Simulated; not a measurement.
## N_i (6-fold void) (−3) in a 96-atom cell of Al3GaN4 (Pm)

How does the lattice of Al3GaN4 (Pm) respond to N_i (6-fold void) at charge −3, and which states lie at the filling edge? The model is a cell of 96 host atoms with 1 N put in.

Calculated with an electronic-structure code; plane-wave PAW DFT, PBEsol and r2SCAN; relaxation and single points of a defect supercell at fixed charge in a uniform background.

**1. Starting point**

The cell holds 97 atoms: 36 Al, 12 Ga and 49 N. Cell: a = 10.087 Å, b = 9.390 Å, c = 10.836 Å, α = 90.0°, β = 90.0°, γ = 90.0°. It derives from Al3GaN4 (space group Pm). Nearest the centre at fractional (0.409, 0.288, 0.022): N97 at 0.00 Å, Al58 at 1.86 Å, Al67 at 1.86 Å, N24 at 1.86 Å, N15 at 1.86 Å, N54 at 2.03 Å, Al1 at 2.07 Å, Al74 at 2.47 Å. The cell carries charge −3.

Screening for the image-charge correction: ε∞ = (4.99, 4.79, 4.80), ε0 = (9.98, 8.63, 8.67), from a response run on this crystal (DFPT, PBEsol) at that run's own cell.

The cell's shortest repeat is 9.4 Å.

The run is spin-polarised, with the moment locked to 2 μB.

**2. Geometry, PBEsol**

Each atom starts 0.05 Å or so off its site in a random direction. Forces are taken at one point at (¼, ¼, ¼). The cell holds 3 electrons more than the neutral one, with a uniform background that keeps it neutral on the whole. The moment is locked at 2 μB to get this spin state; other moments, where tried, are runs of their own.

qm3_M2.relax/input.yaml reads:

```yaml
crystal:
  lattice:
    - [5.04346018, 0.0, 0.00012639]
    - [0.0, 3.13005226, 0.0]
    - [-0.00322408, 0.0, 5.41800952]
  atoms:
    - { symbol: Al, position: [0.50022857, 0.5, 0.16733093] }
    - { symbol: Al, position: [0.00091951, 0.5, 0.83480524] }
    - { symbol: Al, position: [0.00108727, 0.0, 0.33169215] }
    - { symbol: Ga, position: [0.49941951, 0.0, 0.66620202] }
    - { symbol: "N", position: [0.11117457, 0.0, 0.66632662] }
    - { symbol: "N", position: [0.12245535, 0.5, 0.16715505] }
    - { symbol: "N", position: [0.6251239, 0.5, 0.84019356] }
    - { symbol: "N", position: [0.62319033, 0.0, 0.32629544] }
  supercell: [2, 3, 2]
  defects:
    - { interstitial: { symbol: "N", position: [0.408744, 0.288057, 0.022429] } }
total_charge: -3
basis:
  ecutwfc: 420
  xc_grid: 2
hamiltonian:
  xc: pbesol
kpoints:
  mp_grid: { grid: [1, 1, 1], shift: [0.25, 0.25, 0.25] }
magnetization:
  spin_polarized: true
  initial_magnetization: 2
  spin_locking: { lock_magnetization: hard }
scf:
  occupations: { method: fixed }
  max_iter: 100
output:
  forces: true
  charged_corrections: { epsilon: [4.99, 4.79, 4.8], static_epsilon: [9.98, 8.63, 8.67] }
relax:
  f_tol: 0.02
  max_steps: 80
  random_displacement: { amplitude: 0.05, seed: 6007 }
checkpoint:
  write: "../qm3_M2.relax.run"
  compress: false
  write_wavefunctions: true
  write_every: 100000
```

The run is started by

```bash
dft run input.yaml --threads 4 --pin off --max-ram 14131MiB --backend cpu --events-out ev --progress --plain --runs-dir out
```

Numbers of over 12 decimals in the logs are rounded to 6 here.

Log:

```text
[... repeated set-up lines and file paths are left out, and long positions are rounded to six places ...]
Engine: dft, x86_64-unknown-linux-gnu
Pseudopotentials: kind: paw
Pseudopotential: Al, paw, valence charge 3, recommended cutoff 420 eV (normal), Al.paw
Pseudopotential: Ga, paw, valence charge 13, recommended cutoff 420 eV (normal), Ga.paw
Pseudopotential: N, paw, valence charge 5, recommended cutoff 420 eV (normal), N.paw
Functional definition: PBEsol
  exchange = pbesol_x
  correlation = pbesol_c
Crystal: 97 atoms, lattice volume = 1026.364 Å³
Basis set: ecut = 420 eV, 20007 PW (Γ), exchange–correlation on 144×128×150 points (8 copies of the dense FFT grid, shifted against one another)
Bands: 354, of which v1, the nominal top of the filled ones, is band 256 counted from 1 (255 counted from 0)
Symmetry: 1 space group operations
k-points: 1
Non-local potential: Al, projectors of the file, l = 0: 2, l = 1: 2, l = 2: 1
Non-local potential: Ga, projectors of the file, l = 0: 2, l = 1: 2, l = 2: 3, l = 3: 1
Non-local potential: N, projectors of the file, l = 0: 2, l = 1: 2, l = 2: 1
PAW form: soft (Blöchl's): semilocal exchange-correlation on the pseudo side does not see the compensation charge
PAW frozen core: Al, regenerated for the run's functional, and the local potential with it (the file was generated under x = pbe(κ = 0.804, μ = 0.219515), c = pbe(β = 0.066725))
PAW frozen core: Ga, regenerated for the run's functional, and the local potential with it (the file was generated under x = pbe(κ = 0.804, μ = 0.219515), c = pbe(β = 0.066725))
PAW frozen core: N, regenerated for the run's functional, and the local potential with it (the file was generated under x = pbe(κ = 0.804, μ = 0.219515), c = pbe(β = 0.066725))
PAW one-centre angular grid: Al, 110 points (default); XC on 64 Gauss nodes
PAW one-centre angular grid: Ga, 590 points (default); XC on 64 Gauss nodes
PAW one-centre angular grid: N, 110 points (default); XC on 64 Gauss nodes
Initial density: superposition of atomic densities (chi_scale 0.1, normalization cell, long waves kept (reshape's long-wave potential 0.27 eV rms))
Starting moments: Σ|m| = 2 μB on 97 of 97 sites
Initial wavefunctions: pseudopotential atomic-orbital guess
Functional: x = pbesol(κ = 0.804, μ = 0.123457), c = pbesol(β = 0.046)
SCF iter   1: F=—  HF=-82468.069227 eV  |F-HF|=—  |Δ(HF+E_count)|=         —  Δρ=5.80e-2 (↑5.76e-2 ↓5.80e-2)  dr2=1.57e2  dr2_m=3.96e-1  M=2.000 μB ∫|m|=2.023 μB  β_m=0.30  ethr=3.10e-3  ⟨swp⟩=5.0  Hψ=2134  notcnv=0  defer=186
preconditioner: auto → Resta (q_TF=auto, 2.430 Å⁻¹)  ε∞=3.9  [insulator: Δε(μ)=0.210 eV  Ē_g=15.452 eV  n_scr=252 (ndim 8)  ℏωp=26.2 eV  f_vac=0.000  ε∞_Penn≈3.9]
spin=Collinear: Resta preconditioning applied to the charge; magnetization (m = ρ↑ − ρ↓) channel mixes plain (no charge-response kernel on spin).
SCF iter   2: F=—  HF=-82433.536067 eV  |F-HF|=—  |Δ(HF+E_count)|=    3.45e1  Δρ=3.11e-2 (↑3.00e-2 ↓3.11e-2)  dr2=4.08e1  dr2_m=2.06e-1  M=2.000 μB ∫|m|=2.023 μB  β_m=0.44  ethr=3.10e-3  ⟨swp⟩=2.5  Hψ=1238  notcnv=0  defer=188
SCF iter   3: F=—  HF=-82422.156658 eV  |F-HF|=—  |Δ(HF+E_count)|=    1.14e1  Δρ=1.29e-2 (↑1.29e-2 ↓1.27e-2)  dr2=4.24e0  dr2_m=4.26e-2  M=2.000 μB ∫|m|=2.044 μB  β_m=0.62  ethr=3.10e-3  ⟨swp⟩=2.5  Hψ=1044  notcnv=0  defer=190
SCF iter   4: F=—  HF=-82422.132192 eV  |F-HF|=—  |Δ(HF+E_count)|=   2.45e-2  Δρ=1.31e-2 (↑8.97e-3 ↓1.31e-2)  dr2=1.08e1  dr2_m=6.76e-2  M=2.000 μB ∫|m|=2.064 μB  β_m=0.48  ethr=8.28e-4  ⟨swp⟩=3.0  Hψ=1036  notcnv=0  defer=191  recentre
SCF iter   5: F=—  HF=-82421.291752 eV  |F-HF|=—  |Δ(HF+E_count)|=   8.40e-1  Δρ=2.71e-3 (↑2.58e-3 ↓2.71e-3)  dr2=5.68e-1  dr2_m=3.09e-3  M=2.000 μB ∫|m|=2.075 μB  β_m=0.48  ethr=8.28e-4  ⟨swp⟩=2.5  Hψ=1134  notcnv=0  defer=192
SCF iter   6: F=—  HF=-82421.249624 eV  |F-HF|=—  |Δ(HF+E_count)|=   4.21e-2  Δρ=1.08e-3 (↑1.08e-3 ↓9.18e-4)  dr2=5.35e-2  dr2_m=1.51e-3  M=2.000 μB ∫|m|=2.081 μB  β_m=0.72  ethr=1.11e-4  ⟨swp⟩=2.0  Hψ=880  notcnv=0  defer=192
SCF iter   7: F=—  HF=-82421.257565 eV  |F-HF|=—  |Δ(HF+E_count)|=   7.94e-3  Δρ=1.21e-3 (↑3.54e-4 ↓1.21e-3)  dr2=3.12e-2  dr2_m=3.59e-3  M=2.000 μB ∫|m|=2.096 μB  β_m=0.75  ethr=1.04e-5  ⟨swp⟩=3.0  Hψ=830  notcnv=0  defer=192
SCF iter   8: F=—  HF=-82421.258178 eV  |F-HF|=—  |Δ(HF+E_count)|=   6.13e-4  Δρ=9.07e-4 (↑2.08e-4 ↓9.07e-4)  dr2=2.88e-2  dr2_m=1.39e-3  M=2.000 μB ∫|m|=2.104 μB  β_m=0.88  ethr=6.09e-6  ⟨swp⟩=2.0  Hψ=1039  notcnv=0  defer=192
SCF iter   9: F=—  HF=-82421.256644 eV  |F-HF|=—  |Δ(HF+E_count)|=   1.53e-3  Δρ=2.47e-4 (↑2.39e-4 ↓2.47e-4)  dr2=3.70e-3  dr2_m=1.72e-5  M=2.000 μB ∫|m|=2.107 μB  β_m=0.70  ethr=5.63e-6  ⟨swp⟩=2.0  Hψ=802  notcnv=0  defer=192
SCF iter  10: F=—  HF=-82421.256271 eV  |F-HF|=—  |Δ(HF+E_count)|=   3.74e-4  Δρ=1.96e-4 (↑5.34e-5 ↓1.96e-4)  dr2=4.16e-4  dr2_m=1.16e-4  M=2.000 μB ∫|m|=2.105 μB  β_m=0.66  ethr=7.23e-7  ⟨swp⟩=2.0  Hψ=1073  notcnv=0  defer=187
SCF iter  11: F=—  HF=-82421.256284 eV  |F-HF|=—  |Δ(HF+E_count)|=   1.27e-5  Δρ=4.10e-5 (↑3.59e-5 ↓4.10e-5)  dr2=2.61e-5  dr2_m=9.72e-6  M=2.000 μB ∫|m|=2.105 μB  β_m=0.82  ethr=8.12e-8  ⟨swp⟩=2.5  Hψ=959  notcnv=0  defer=187
SCF iter  12: F=—  HF=-82421.256299 eV  |F-HF|=—  |Δ(HF+E_count)|=   1.49e-5  Δρ=1.36e-5 (↑1.36e-5 ↓1.33e-5)  dr2=8.70e-6  dr2_m=2.86e-7  M=2.000 μB ∫|m|=2.104 μB  β_m=0.69  ethr=1.95e-9  ⟨swp⟩=4.0  Hψ=1746  notcnv=0
SCF iter  13: F=-82421.256296 eV  HF=-82421.256297 eV  |F-HF|=1.64e-6  |Δ(HF+E_count)|=   1.21e-6  Δρ=5.84e-6 (↑4.61e-6 ↓5.84e-6)  dr2=1.96e-6  dr2_m=2.31e-8  M=2.000 μB ∫|m|=2.104 μB  ethr=1.70e-9  ⟨swp⟩=3.0  Hψ=1724  notcnv=0
SCF 1 converged in 13 iterations: F = -82421.256296 eV  dr2 = 1.96e-6
  greatest PAW one-centre occupation: 0.996 electrons in one spin orbital (limit 2), on the Ga atom at site 27 (counted from 0), in its partial waves of l = 2
relax step   1: F+E_penalty+E_count = -82421.25629569 eV  Δ(F+E_penalty+E_count) = +0.000e0 eV  max|allowed force component| = 4.466e0 eV/Å  Δτ_max = 0.0000 Å  (13 SCF iters, dr2 threshold 1.00e-5 eV, accepted)
[... the SCF cycles and remarks between the steps are left out from here to the last step ...]
relax step   2: F+E_penalty+E_count = -82425.91421163 eV  Δ(F+E_penalty+E_count) = -4.658e0 eV  max|allowed force component| = 3.731e0 eV/Å  Δτ_max = 0.1481 Å  (8 SCF iters, dr2 threshold 1.00e-4 eV, accepted)
relax step   3: F+E_penalty+E_count = -82428.39043232 eV  Δ(F+E_penalty+E_count) = -2.476e0 eV  max|allowed force component| = 1.184e0 eV/Å  Δτ_max = 0.1948 Å  (7 SCF iters, dr2 threshold 1.00e-4 eV, accepted)
relax step   4: F+E_penalty+E_count = -82428.65923706 eV  Δ(F+E_penalty+E_count) = -2.688e-1 eV  max|allowed force component| = 4.679e-1 eV/Å  Δτ_max = 0.0753 Å  (6 SCF iters, dr2 threshold 1.00e-4 eV, accepted)
relax step   5: F+E_penalty+E_count = -82428.66670106 eV  Δ(F+E_penalty+E_count) = -7.464e-3 eV  max|allowed force component| = 3.721e-1 eV/Å  Δτ_max = 0.0596 Å  (6 SCF iters, dr2 threshold 2.21e-5 eV, accepted)
relax step   6: F+E_penalty+E_count = -82428.70225906 eV  Δ(F+E_penalty+E_count) = -3.556e-2 eV  max|allowed force component| = 1.369e-1 eV/Å  Δτ_max = 0.0468 Å  (6 SCF iters, dr2 threshold 2.16e-5 eV, accepted)
relax step   7: F+E_penalty+E_count = -82428.70427761 eV  Δ(F+E_penalty+E_count) = -2.019e-3 eV  max|allowed force component| = 5.058e-2 eV/Å  Δτ_max = 0.0133 Å  (6 SCF iters, dr2 threshold 2.54e-6 eV, accepted)
relax step   8: F+E_penalty+E_count = -82428.70364509 eV  Δ(F+E_penalty+E_count) = +6.325e-4 eV  max|allowed force component| = 6.365e-2 eV/Å  Δτ_max = 0.0205 Å  (8 SCF iters, rejected (line search))
SCF iter   1: F=—  HF=-82428.704950 eV  |F-HF|=—  |Δ(HF+E_count)|=         —  Δρ=4.63e-4 (↑2.95e-4 ↓4.63e-4)  dr2=2.10e-3  dr2_m=5.54e-4  M=2.000 μB ∫|m|=2.093 μB  β_m=0.30  ethr=4.14e-6  ⟨swp⟩=5.0  Hψ=1391  notcnv=0  defer=192
SCF iter   2: F=—  HF=-82428.704923 eV  |F-HF|=—  |Δ(HF+E_count)|=   2.71e-5  Δρ=3.24e-4 (↑2.10e-4 ↓3.24e-4)  dr2=9.86e-4  dr2_m=2.90e-4  M=2.000 μB ∫|m|=2.093 μB  β_m=0.63  ethr=4.10e-7  ⟨swp⟩=2.0  Hψ=1020  notcnv=0  defer=191
SCF iter   3: F=—  HF=-82428.705001 eV  |F-HF|=—  |Δ(HF+E_count)|=   7.80e-5  Δρ=6.36e-5 (↑3.81e-5 ↓6.36e-5)  dr2=7.91e-5  dr2_m=7.35e-6  M=2.000 μB ∫|m|=2.093 μB  β_m=0.59  ethr=1.93e-7  ⟨swp⟩=2.0  Hψ=1033  notcnv=0  defer=186
SCF iter   4: F=—  HF=-82428.705126 eV  |F-HF|=—  |Δ(HF+E_count)|=   1.25e-4  Δρ=1.84e-5 (↑1.40e-5 ↓1.84e-5)  dr2=4.58e-6  dr2_m=7.33e-7  M=2.000 μB ∫|m|=2.093 μB  β_m=0.74  ethr=1.55e-8  ⟨swp⟩=2.0  Hψ=958  notcnv=0  defer=186
SCF iter   5: F=—  HF=-82428.705126 eV  |F-HF|=—  |Δ(HF+E_count)|=   3.75e-8  Δρ=5.30e-6 (↑3.42e-6 ↓5.30e-6)  dr2=6.77e-7  dr2_m=4.75e-8  M=2.000 μB ∫|m|=2.093 μB  β_m=0.69  ethr=8.94e-10  ⟨swp⟩=2.0  Hψ=1033  notcnv=0  defer=186
iter 6 did not close the SCF: its close was put off for a magnetic moment that had not settled (scf_convergence_deferred on its scf_iter line)
SCF iter   6: F=-82428.705126 eV  HF=-82428.705126 eV  |F-HF|=1.05e-8  |Δ(HF+E_count)|=   9.25e-8  Δρ=1.55e-6 (↑1.55e-6 ↓1.40e-6)  dr2=4.77e-8  dr2_m=6.64e-9  M=2.000 μB ∫|m|=2.093 μB  β_m=0.75  ethr=1.95e-11  ⟨swp⟩=2.0  Hψ=2227  notcnv=0
SCF iter   7: F=-82428.705126 eV  HF=-82428.705126 eV  |F-HF|=6.11e-10  |Δ(HF+E_count)|=   6.24e-9  Δρ=4.62e-7 (↑4.12e-7 ↓4.62e-7)  dr2=4.45e-9  dr2_m=7.00e-10  M=2.000 μB ∫|m|=2.093 μB  ethr=9.31e-12  ⟨swp⟩=1.0  Hψ=1748  notcnv=0
SCF 9 converged in 7 iterations: F = -82428.705126 eV  dr2 = 4.45e-9
relax step   9: F+E_penalty+E_count = -82428.70512602 eV  Δ(F+E_penalty+E_count) = -8.484e-4 eV  max|allowed force component| = 9.226e-3 eV/Å  Δτ_max = 0.0079 Å  (7 SCF iters, accepted)
NSCF: frozen V_eff on 1 k-points
the band table was solved once a step of the walk had ended and its energy, with any forces and stress, was formed, with the checks that follow a solve (3327 applications of the Hamiltonian). They found nothing against the state; [...]
SCF converged after 7 iterations
Stability checked in part: among states of this total moment the steps that led to this state did not find it unstable. No probe was made; neither looks for a lower state of another moment (fixed_total_moment; see scf.lower_state_search)
Magnetization: 2.0000 μB (257.0000 up, 255.0000 down)
Absolute magnetization: 2.0778 μB (∫|ρ↑−ρ↓|, with the PAW one-centre terms)
Spin contamination: 0.0030 ħ² per cell (⟨S²⟩ above its minimum at these occupations)
Per-site moments (μB) at R_I (Å): [(0.000542373, 0.801684), (0.000821801, 0.771765), (0.00151699, 0.782817), [... 94 left out ...]
Free energy (F): -82428.705126 eV
Harris-Foulkes:  -82428.705126 eV  (|F-HF|=6.11e-10)
Internal energy: -82428.705126 eV  (E = F + TS)
E sigma→0 (E₀):  -82428.705126 eV
Fermi energy:    11.169983 (↑ 11.949353, ↓ 9.282168) eV
--- Per-component energies (eV) ---
  E_band       = 348.906185
  E_kinetic    = 8871.487038
  E_local      = -38089.617006  (includes V_loc(G=0)·N_el)
  E_nonlocal   = 7769.038487
  E_hartree    = 16749.752857
  E_xc         = -5254.508885
  E_vxc        = -5600.096134  (∫ρ·V_xc dr)
  E_paw        = -45833.431958  (= ΣΔE_a)
  E_vpaw       = -6101.414924  (= ΣTr[D̂ρ^β])
  E_aug_tail   = 0.003654  (compensation charges beyond the density's cutoff)
  E_ewald      = -26653.850893
  E_core_change = 12.421581  (= ΣΔE_core)
  E_smearing   = -0.000000  (= −TS)
  E_closure    = 0.000000  (closes the sum)
  E_deformation_potential = -52.490054  (in the stress; not in F)
  Σ components = -82428.705126   (vs F -82428.705126, Δ=0.00e0)
--- Forces (eV/Å), atoms counted from 1 ---
  atom   1  Al    -0.00050187     0.00018610     0.00076163
  atom   2  Al    -0.00000753     0.00212096    -0.00073734
  [... 12 atoms left out ...]
  atom  15  N     -0.00124625    -0.00922590    -0.00452213
  [... 8 atoms left out ...]
  atom  24  N     -0.00162414     0.00314854    -0.00172938
  [... 6 atoms left out ...]
  atom  31  N      0.00410512     0.00074621    -0.00354435
  [... 22 atoms left out ...]
  atom  54  N     -0.00000713     0.00512130    -0.00295611
  [... 3 atoms left out ...]
  atom  58  Al    -0.00118999     0.00077196    -0.00387592
  [... 8 atoms left out ...]
  atom  67  Al     0.00189199    -0.00359082     0.00297683
  [... 6 atoms left out ...]
  atom  74  Al     0.00234869    -0.00202028     0.00096479
  [... 2 atoms left out ...]
  atom  77  N     -0.00075354    -0.00011236     0.00010094
  [... 19 atoms left out ...]
  atom  97  N     -0.00199450     0.00152414     0.00189245
  max |Σ_I F_I| component: 3.35e-5 eV/Å
--- Charged-cell corrections in eV (Makov–Payne, q = -3.000 e, ε = [9.980, 8.630, 8.670]) ---
  F (periodic)     = -82428.705126  (uncorrected; the corrections below are reported, never added to it)
  E_corr1          = +1.995180  (monopole, q²α_M/2ε̄L, of the cell on which ε is isotropic)
  F Makov-Payne    = -82426.709946  (F + E_corr1; no measured alignment; for a localised charge, not one spread in a band: unchecked)
  no potential alignment in this run, which stands beside a crystal: run the host's input off dft write-host-input, and read the two finished runs by dft place-levels (neither reads a slab, a wire or a sheet, whose cell leaves a vacuum)
--- Band table (eV) ---
  k-point 0 ↑: bands = ["-7.5439", "-7.2513", "-7.1298", "-7.0925", [... 346 left out ...] "17.6322", "17.6535", "17.7154", "17.8014"]
  k-point 0 ↓: bands = ["-7.5048", "-7.1689", "-7.1090", "-7.0649", [... 346 left out ...] "17.6639", "17.6849", "17.7518", "17.8296"]
--- Relaxed structure (9 steps of the walk, 8 accepted, 0 SCFs on fresh bases) ---
  F+E_penalty+E_count = -82428.70512602 eV   max|allowed force component| = 9.226e-3 eV/Å
  atoms:
    - { symbol: Al, position: [0.270345, 0.185673, 0.074407] }
    - { symbol: Al, position: [-0.002043, 0.165329, 0.418472] }
    [... 12 atoms left out ...]
    - { symbol: N, position: [0.296117, 0.146965, 0.899873] }
    [... 8 atoms left out ...]
    - { symbol: N, position: [0.294071, 0.345857, 0.187965] }
    [... 6 atoms left out ...]
    - { symbol: N, position: [0.303822, 0.501100, 0.917835] }
    [... 22 atoms left out ...]
    - { symbol: N, position: [0.576122, 0.158798, 0.088658] }
    [... 3 atoms left out ...]
    - { symbol: Al, position: [0.492106, 0.170458, 0.914005] }
    [... 8 atoms left out ...]
    - { symbol: Al, position: [0.493435, 0.340005, 0.164474] }
    [... 6 atoms left out ...]
    - { symbol: Al, position: [0.495604, 0.474326, 0.929324] }
    [... 2 atoms left out ...]
    - { symbol: N, position: [0.566710, 0.329238, 0.819806] }
    [... 19 atoms left out ...]
    - { symbol: N, position: [0.422055, 0.309014, 0.012984] }
```

The job ended after 3.1 min (4 threads of Intel Xeon Platinum 8488C (Sapphire Rapids), shared host; peak memory 3.9 GiB; 12 min of CPU time).

Relaxation path:

| step | energy less that of the first step (eV) | largest force component (eV/Å) |
| --- | --- | --- |
| 1 | 0.0000 | 4.4664 |
| 2 | -4.6579 | 3.7314 |
| 3 | -7.1341 | 1.1843 |
| 4 | -7.4029 | 0.4679 |
| 5 | -7.4104 | 0.3721 |
| 6 | -7.4460 | 0.1369 |
| 7 | -7.4480 | 0.0506 |
| 8 | -7.4473 | 0.0636 |
| 9 | -7.4488 | 0.0092 |

Relaxation step 8 was tried and not accepted.

The atoms that moved most (Å, from the sites as typed, ahead of the random displacement, the mean shift of all atoms taken out):

| atom | dx | dy | dz | length |
| --- | --- | --- | --- | --- |
| N24 | -0.182 | 0.118 | 0.275 | 0.350 |
| N15 | -0.171 | -0.185 | -0.213 | 0.330 |
| Al1 | 0.199 | 0.178 | -0.094 | 0.283 |
| Al74 | -0.054 | -0.241 | 0.135 | 0.282 |
| N97 | 0.129 | 0.197 | -0.096 | 0.254 |
| Ga20 | -0.090 | 0.032 | 0.180 | 0.204 |
| Ga12 | -0.092 | -0.147 | -0.104 | 0.202 |
| N77 | 0.107 | -0.039 | -0.139 | 0.179 |

The largest force component ends at 0.0092 eV/Å, within the tolerance of 0.02 eV/Å. The energy fell by 7.45 eV, counted from the randomly displaced start.

Neighbours of N97 at the end:

| atom | distance (Å) |
| --- | --- |
| Al67 | 1.816 |
| Al58 | 1.828 |
| Al74 | 1.945 |
| Al1 | 2.032 |
| N54 | 2.253 |
| N24 | 2.320 |
| N15 | 2.330 |
| N31 | 2.395 |

(Continued in part 2 of 2.)

[Logs are printed without paths, hosts, clocks, repeated set-up lines and the standing remarks that a program may print on its own settings, such as how far it seeks lower states.]

[Hosts, paths, dates, database ids (printed as entryN), source tags and the programs' standing remarks are cut or masked in the printed files.]

[A defect's name tells the site on which it was built; relaxed atoms can leave that site.]

[For some hosts the program warned that the k-mesh of the response run may be too coarse for force constants and the static dielectric constant; such warnings are not shown here.]
